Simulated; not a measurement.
# A computed optical spectrum

Method: PBE, independent particles, without spin-orbit coupling, line width 0.1 eV (Gaussian); metals get a typed carrier damping. The response is along the first axis of the cell.

(E (eV), absorbance (%)): (0.00, 0.00), (0.50, 0.00), (1.00, 0.00), (1.50, 0.00), (2.00, 0.00), (2.50, 0.00), (3.00, 3.01), (3.50, 5.23), (4.00, 4.16), (4.50, 11.16), (5.00, 8.21), (5.50, 9.51), (6.00, 15.05), (6.50, 13.13), (7.00, 17.11), (7.50, 9.45), (8.00, 15.82), (8.50, 4.15), (9.00, 3.61), (9.50, 3.16), (10.00, 3.01)

**Question.** To which candidate does it belong?
A. Ga2SO sheet (P3m1)
B. MoSeO sheet (P3m1)
C. CdHOF sheet (P3m1)
D. TiO2 sheet (P-3m1)

**Answer.** D. TiO2 sheet (P-3m1): least direct gap 2.89 eV, static polarisability 2.30 Å, strongest peak along the first axis at 7.16 eV. The others: Ga2SO sheet (P3m1), least direct gap 1.38 eV, static polarisability 3.50 Å, strongest peak along the first axis at 6.19 eV; CdHOF sheet (P3m1), least direct gap 2.75 eV, static polarisability 0.81 Å, strongest peak along the first axis at 13.87 eV; MoSeO sheet (P3m1), least direct gap 1.95 eV, static polarisability 7.28 Å, strongest peak along the first axis at 4.17 eV.

Cells made by substitution are models, which may or may not match a known phase.

Measured cost of this study's runs, whether or not they are used above (PBE, cutoff 420 eV), on shared hosts:

| run | formula | atoms | k-mesh | dense mesh | hardware | wall time |
| --- | --- | --- | --- | --- | --- | --- |
| SCF and bands | TiO2 | 3 | 10×10×1 | – | 4 threads of Intel Xeon 6975P-C (Granite Rapids) | 3 s |
| SCF and optical response | TiO2 | 3 | 10×10×1 | 18×18×1 | 4 threads of Intel Xeon 6975P-C (Granite Rapids) | 18 s |
| cell relaxation | Ga2SO | 4 | 9×9×1 | – | 4 threads of AMD EPYC 7R13 (Zen 3) | 16 s |
| SCF and bands | Ga2SO | 4 | 9×9×1 | – | 4 threads of AMD EPYC 7R13 (Zen 3) | 8.7 s |
| SCF and optical response | Ga2SO | 4 | 9×9×1 | 18×18×1 | 4 threads of AMD EPYC 7R13 (Zen 3) | 44 s |
| cell relaxation | CdHOF | 4 | 9×9×1 | – | 4 threads of Arm Neoverse V2 | 19 s |
| SCF and bands | CdHOF | 4 | 9×9×1 | – | 4 threads of Arm Neoverse V2 | 6.8 s |
| SCF and optical response | CdHOF | 4 | 9×9×1 | 15×15×1 | 4 threads of Arm Neoverse V2 | 41 s |
| cell relaxation | MoSeO | 3 | 10×10×1 | – | 4 threads of Intel Xeon Platinum 8259CL at 2.50GHz (Skylake/Cascade Lake) | 27 s |
| SCF and bands | MoSeO | 3 | 10×10×1 | – | 4 threads of Intel Xeon Platinum 8259CL at 2.50GHz (Skylake/Cascade Lake) | 8.1 s |
| SCF and optical response | MoSeO | 3 | 10×10×1 | 18×18×1 | 4 threads of Intel Xeon Platinum 8259CL at 2.50GHz (Skylake/Cascade Lake) | 34 s |
